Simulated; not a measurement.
# How settings change the result for Pmn2_1 (COD entry) Cu3AsS4, displaced supercell (64 atoms), part 3 of 3

Aim: see how far forces, energy and pressure of Pmn2_1 (COD entry) Cu3AsS4, displaced supercell (64 atoms) move when the settings change, and what each change costs. A setting counts as converged where the r.m.s. difference of forces stays under 1 % of the r.m.s. force.

Kohn-Sham DFT, PBE, PAW (set soft_2), plane waves.

The cell: 24 Cu, 8 As and 32 S. The main run has no spin polarisation.

So far. Step 6 (Functional PBEsol): Forces differ from the reference by 35 meV/Å r.m.s., 4.6 % of their size; the pressure by -4.1 GPa. Step 7 (Other settings): Forces differ from the reference by 60 meV/Å r.m.s., 7.9 % of their size; the pressure by +0.052 GPa. It took 34 s and 17 cycles; the reference's time can't be set against it, since the two runs asked for unlike analyses.

The database entry behind the starting cell is an old determination (1934), so it need not match the best structure at ambient conditions.

**10. Local order**

Bonds and neighbours are counted at the geometry of the runs.

Density 4.41 g/cm³, 18.54 Å³ an atom.

g(r), total and by pair (bins of 0.2 Å):

| r (Å) | total | S-S | S-Cu | S-As | Cu-Cu | Cu-As | As-As |
| --- | --- | --- | --- | --- | --- | --- | --- |
| 2.00 | 0.11 | 0.00 | 0.00 | 0.90 | 0.00 | 0.00 | 0.00 |
| 2.20 | 3.00 | 0.00 | 5.11 | 8.75 | 0.00 | 0.00 | 0.00 |
| 2.40 | 2.47 | 0.00 | 5.79 | 2.39 | 0.00 | 0.00 | 0.00 |
| 2.60 | 0.04 | 0.00 | 0.10 | 0.00 | 0.00 | 0.00 | 0.00 |
| 2.80 | 0.00 | 0.00 | 0.00 | 0.00 | 0.00 | 0.00 | 0.00 |
| 3.00 | 0.00 | 0.00 | 0.00 | 0.00 | 0.00 | 0.00 | 0.00 |
| 3.20 | 0.00 | 0.00 | 0.00 | 0.00 | 0.00 | 0.00 | 0.00 |
| 3.40 | 0.17 | 0.55 | 0.00 | 0.00 | 0.14 | 0.20 | 0.00 |
| 3.60 | 2.02 | 4.05 | 0.05 | 0.00 | 3.44 | 5.38 | 0.00 |
| 3.80 | 4.08 | 7.04 | 0.72 | 0.00 | 7.36 | 10.84 | 0.00 |
| 4.00 | 0.53 | 1.01 | 0.24 | 0.82 | 0.31 | 0.47 | 0.00 |
| 4.20 | 0.85 | 0.00 | 1.85 | 1.23 | 0.00 | 0.00 | 0.00 |
| 4.40 | 2.35 | 0.00 | 4.62 | 4.97 | 0.00 | 0.00 | 0.00 |
| 4.60 | 0.29 | 0.00 | 0.50 | 0.80 | 0.00 | 0.00 | 0.00 |
| 4.80 | 0.00 | 0.00 | 0.00 | 0.00 | 0.00 | 0.00 | 0.00 |
| 5.00 | 0.03 | 0.07 | 0.00 | 0.00 | 0.00 | 0.10 | 0.00 |
| 5.20 | 1.18 | 1.76 | 0.63 | 0.40 | 2.38 | 0.54 | 4.27 |
| 5.40 | 1.80 | 1.21 | 2.29 | 2.46 | 1.37 | 0.77 | 4.05 |
| 5.60 | 0.61 | 0.12 | 1.25 | 0.93 | 0.00 | 0.00 | 0.00 |
| 5.80 | 1.32 | 0.00 | 2.51 | 3.04 | 0.00 | 0.00 | 0.00 |
| 6.00 | 0.24 | 0.10 | 0.40 | 0.21 | 0.22 | 0.00 | 0.40 |
| 6.20 | 0.48 | 1.08 | 0.00 | 0.00 | 0.93 | 0.31 | 3.06 |
| 6.40 | 1.96 | 3.83 | 0.00 | 0.00 | 4.21 | 3.22 | 6.81 |
| 6.60 | 1.11 | 1.97 | 0.10 | 0.37 | 2.25 | 2.12 | 1.38 |
| 6.80 | 0.88 | 0.18 | 1.61 | 1.87 | 0.00 | 0.00 | 0.00 |
| 7.00 | 0.73 | 0.54 | 1.10 | 0.64 | 0.26 | 0.64 | 0.00 |
| 7.20 | 1.44 | 2.22 | 0.51 | 0.46 | 2.21 | 3.44 | 0.00 |
| 7.40 | 1.38 | 1.80 | 0.95 | 0.97 | 2.00 | 1.44 | 2.14 |

Bonds by pair of elements; cutoffs follow the first minimum of g(r), held within bounds set by covalent radii, and pairs that aren't listed don't count as bonded:

| pair A-B | cutoff (Å) | bonds | mean length (Å) | spread (Å) | shortest (Å) | B about A | A about B |
| --- | --- | --- | --- | --- | --- | --- | --- |
| S-Cu | 2.88 | 96 | 2.32 | 0.073 | 2.15 | 3 | 4 |
| S-As | 2.73 | 32 | 2.22 | 0.084 | 2.01 | 1 | 4 |

How many atoms have how many bonded neighbours:

| element | mean | 4 |
| --- | --- | --- |
| As | 4 | 8 |
| Cu | 4 | 24 |
| S | 4 | 32 |

Bond angles, per cent of each kind in bins of 5°:

| angle (°) | S-Cu-S | Cu-S-Cu | As-S-Cu | S-As-S |
| --- | --- | --- | --- | --- |
| 95–100 | 0.0 | 1.0 | 0.0 | 2.1 |
| 100–105 | 13.9 | 16.7 | 3.1 | 10.4 |
| 105–110 | 45.1 | 58.3 | 34.4 | 41.7 |
| 110–115 | 33.3 | 22.9 | 44.8 | 43.8 |
| 115–120 | 6.9 | 1.0 | 16.7 | 2.1 |
| 120–125 | 0.7 | 0.0 | 1.0 | 0.0 |

Bond angles (no mean is given where the spread exceeds 20°):

| angle | count | mean (°) | spread (°) |
| --- | --- | --- | --- |
| S-Cu-S | 144 | 109 | 3.8 |
| Cu-S-Cu | 96 | 108 | 3.3 |
| As-S-Cu | 96 | 111 | 3.7 |
| S-As-S | 48 | 109 | 3.5 |

Rings of the network by King's shortest-path rule, up to 12 atoms, one path for each pair of neighbours; H, halogens, alkali and alkaline-earth atoms are left out, and the last column divides by all other atoms, bonded or not:

| ring size (atoms) | rings | per network atom |
| --- | --- | --- |
| 6 | 121 | 1.89 |

First main peaks of g(r), for some of the pairs, lie near 3.76 Å (S-S), 2.32 Å (S-Cu), 2.23 Å (S-As), 3.74 Å (Cu-Cu), 3.74 Å (Cu-As) and 5.29 Å (As-As). With the cutoffs above, all As atoms have 4, all Cu atoms have 4 and all S atoms have 4 bonded neighbours. The S-Cu-S angle averages 109° with a spread of 4°. All rings counted have 6 atoms.

The surroundings of S43, which bears the longest force, nearest first, numbered as they follow in the input and with coordinates relative to it.

| atom | x | y | z | distance (Å) | bonds | Löwdin charge (e) | Fx | Fy | Fz (eV/Å) |
| --- | --- | --- | --- | --- | --- | --- | --- | --- | --- |
| S43 | 0.00 | 0.00 | 0.00 | 0.00 | 4 | -0.42 | -0.09 | 4.02 | -1.55 |
| As23 | -0.04 | -1.87 | 0.75 | 2.02 | 4 | 0.77 | 0.05 | -3.08 | -2.53 |
| Cu38 | 1.85 | 1.34 | 0.61 | 2.36 | 4 | 0.63 | -0.03 | -0.61 | 0.36 |
| Cu33 | 0.07 | 0.24 | -2.39 | 2.40 | 4 | 0.62 | -0.25 | -0.16 | 0.20 |
| Cu35 | -1.86 | 1.37 | 0.66 | 2.40 | 4 | 0.62 | 0.00 | -0.10 | 0.17 |
| S25 | 0.05 | -1.92 | 2.76 | 3.37 | 4 | -0.42 | -0.02 | -0.17 | 4.23 |
| S15 | 1.84 | -2.85 | -0.08 | 3.39 | 4 | -0.52 | 0.17 | -0.97 | -0.05 |
| S14 | -1.87 | -2.99 | -0.11 | 3.53 | 4 | -0.47 | 0.52 | -0.36 | -0.38 |
| S42 | 3.70 | 0.26 | -0.19 | 3.71 | 4 | -0.45 | 0.20 | 0.14 | 1.54 |
| S61 | -1.78 | 1.36 | 3.00 | 3.74 | 4 | -0.49 | -0.02 | 0.25 | -0.24 |

The column of bonds counts only the pairs S-Cu within 2.88 Å, S-As within 2.73 Å; other neighbours, such as metal atoms beside each other in a compound, aren't counted, and periodic images can show an atom twice.

**11. Results**

- free energy per atom: -3542.6309 eV/atom
- density: 4.409 g/cm³
- pressure: 2.281 GPa
- r.m.s. force component: 0.7521 eV/Å
- wall time of the 6 DFT runs: 7.2 min

What this shows: Tightening the reference moves its forces by 0.055 % with a cutoff of 500 eV, within the tolerance. No finished run tests a denser k-mesh on its own, so convergence there is open, and in a cell without a clear gap sampling can be the largest error. Of the other numerical variants, support functions high (0.066 %) stays within 1 % of the reference. Among the changes of functional, dispersion, potentials or spin set against this reference that can be judged, functional PBEsol moves the forces most, by 35 meV/Å r.m.s. (4.6 %). Left aside here: accuracy = "medium", hamiltonian.hubbard.double_counting = "fll", hamiltonian.hubbard.sites = [{"species": "Cu", "l": "d", "u_eff": 1.0}] and scf.occupations.width = 0.01 (60 meV/Å). At 64 atoms the run with support functions high takes roughly 11 times the time of plane waves (whose run also made extra analyses, so the like-for-like ratio is larger), in 20 SCF cycles against 10. Differences between support functions and plane waves include what basis error the plane-wave run still has.

Counting bands leaves a spacing of only 0.14 eV (on the run's k-points), which the smearing bridges: 2 levels are partly filled by over 2 %, so a gap, if any, is small at this level. With the cutoffs above, all As atoms have 4, all Cu atoms have 4 and all S atoms have 4 bonded neighbours.

**Limits.** The geometry starts from published positions, was displaced at random and isn't relaxed at this level: its force components are 0.75 eV/Å r.m.s. The pressure of 2.3 GPa belongs to a cell and atoms that aren't relaxed at this level.

Wall times in the study that this comes from, which may hold more runs than are used here (Cu3AsS4, 64 atoms, k-mesh 2×1×1), all on 4 threads of Intel Xeon 6975P-C (Granite Rapids), shared host:

| run | level | cutoff | wall time |
| --- | --- | --- | --- |
| SCF and DOS | PBE | 420 eV | 24 s |
| SCF and DOS | PBE | 500 eV | 29 s |
| SCF and DOS | PBE | 700 eV | 56 s |
| SCF | PBE, high-accuracy support functions | 420 eV | 4.3 min |
| SCF and DOS | PBEsol | 420 eV | 27 s |
| SCF and DOS | PBE+U | 420 eV | 34 s |

[Hosts, paths, dates, database ids (printed as entryN), source tags and the programs' standing remarks are cut or masked in the printed files.]
